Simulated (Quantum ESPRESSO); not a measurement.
Collinear magnetic orders of CrCoO4 with Quantum ESPRESSO. Symmetry: Cmcm, No. 63, orthorhombic system. Conventional cell: a = 5.524 Å, b = 8.308 Å, c = 6.234 Å, α = 90.00°, β = 90.00°, γ = 90.00°. Nearest to Cr lie 4 O at 1.67 to 1.68 Å. Co has 6 O at 2.00 to 2.10 Å nearest. O has 1 Cr at 1.67 Å and 1 Co at 2.00 Å nearest. Nearest to O lie 1 Cr at 1.68 Å and 2 Co at 2.10 Å. Farther neighbours and most contacts between anions are not listed. The calculation used LDA with U = 3.5 eV on Co d and U = 3.5 eV on Cr d (ortho-atomic projectors); plane waves with GBRV 1.5 LDA potentials, no spin-orbit coupling, projections on orthogonalised atomic orbitals (and 2 further levels or steps) in Quantum ESPRESSO 7.5, with GBRV 1.5 LDA, cutoff 544.23 eV, 4×4×4 k-mesh, 75 bands, fermi-dirac occupations, smearing width 0.05 eV, collinear spin, SCF threshold 2.40e-8, Hubbard form dudarev, Hubbard projectors ortho-atomic, starting moments 3 -3 3 -3 0 0 0 0 0 0 0 0 μB in one of its runs. The lowest state found is antiferromagnetic (from antiferro +-+-). The largest site moment is 2.48 μB and the next state with moments is ferromagnetic, 1.98 meV a seeded atom higher. It took 5 runs, 15 min in all on 4 MPI ranks of Arm Neoverse V2, shared host (the runs of this entry). The two lowest states lie so close that the mesh, the smearing, the functional or spin–orbit coupling could swap them. 2 starts left the typed signs, so such an energy belongs to the state reached, not the one typed. Only these 3 starts were compared; other wavevectors, canted and longer-period orders were not.

```xyz
12
Lattice="2.7620 -4.1540 0.0000 2.7620 4.1540 0.0000 0.0000 0.0000 6.2340" Properties=species:S:1:pos:R:3 pbc="T T T"
Cr    2.7620   -1.1880    1.5585
Cr    2.7620    1.1880    4.6755
Co    0.0000    0.0000    0.0000
Co    0.0000    0.0000    3.1170
O     2.7620   -2.1601    0.2057
O     2.7620    2.1601    3.3227
O     2.7620    2.1601    6.0283
O     2.7620   -2.1601    2.9113
O     4.1430   -0.2326    1.5585
O     1.3810    0.2326    4.6755
O     4.1430    0.2326    4.6755
O     1.3810   -0.2326    1.5585
```

[Logs and program files are shortened in this print: banners, set-up blocks, solver, clock and traceback lines can be left out without a mark of their own.]

[Logs are printed without paths, hosts, clocks, repeated set-up lines and the standing remarks that a program may print on its own settings, such as how far it seeks lower states.]

[Hosts, paths, dates, database ids (printed as entryN), source tags and the programs' standing remarks are cut or masked in the printed files.]

[Where a cell is said to come from a database of computed structures, the database is the Materials Project.]
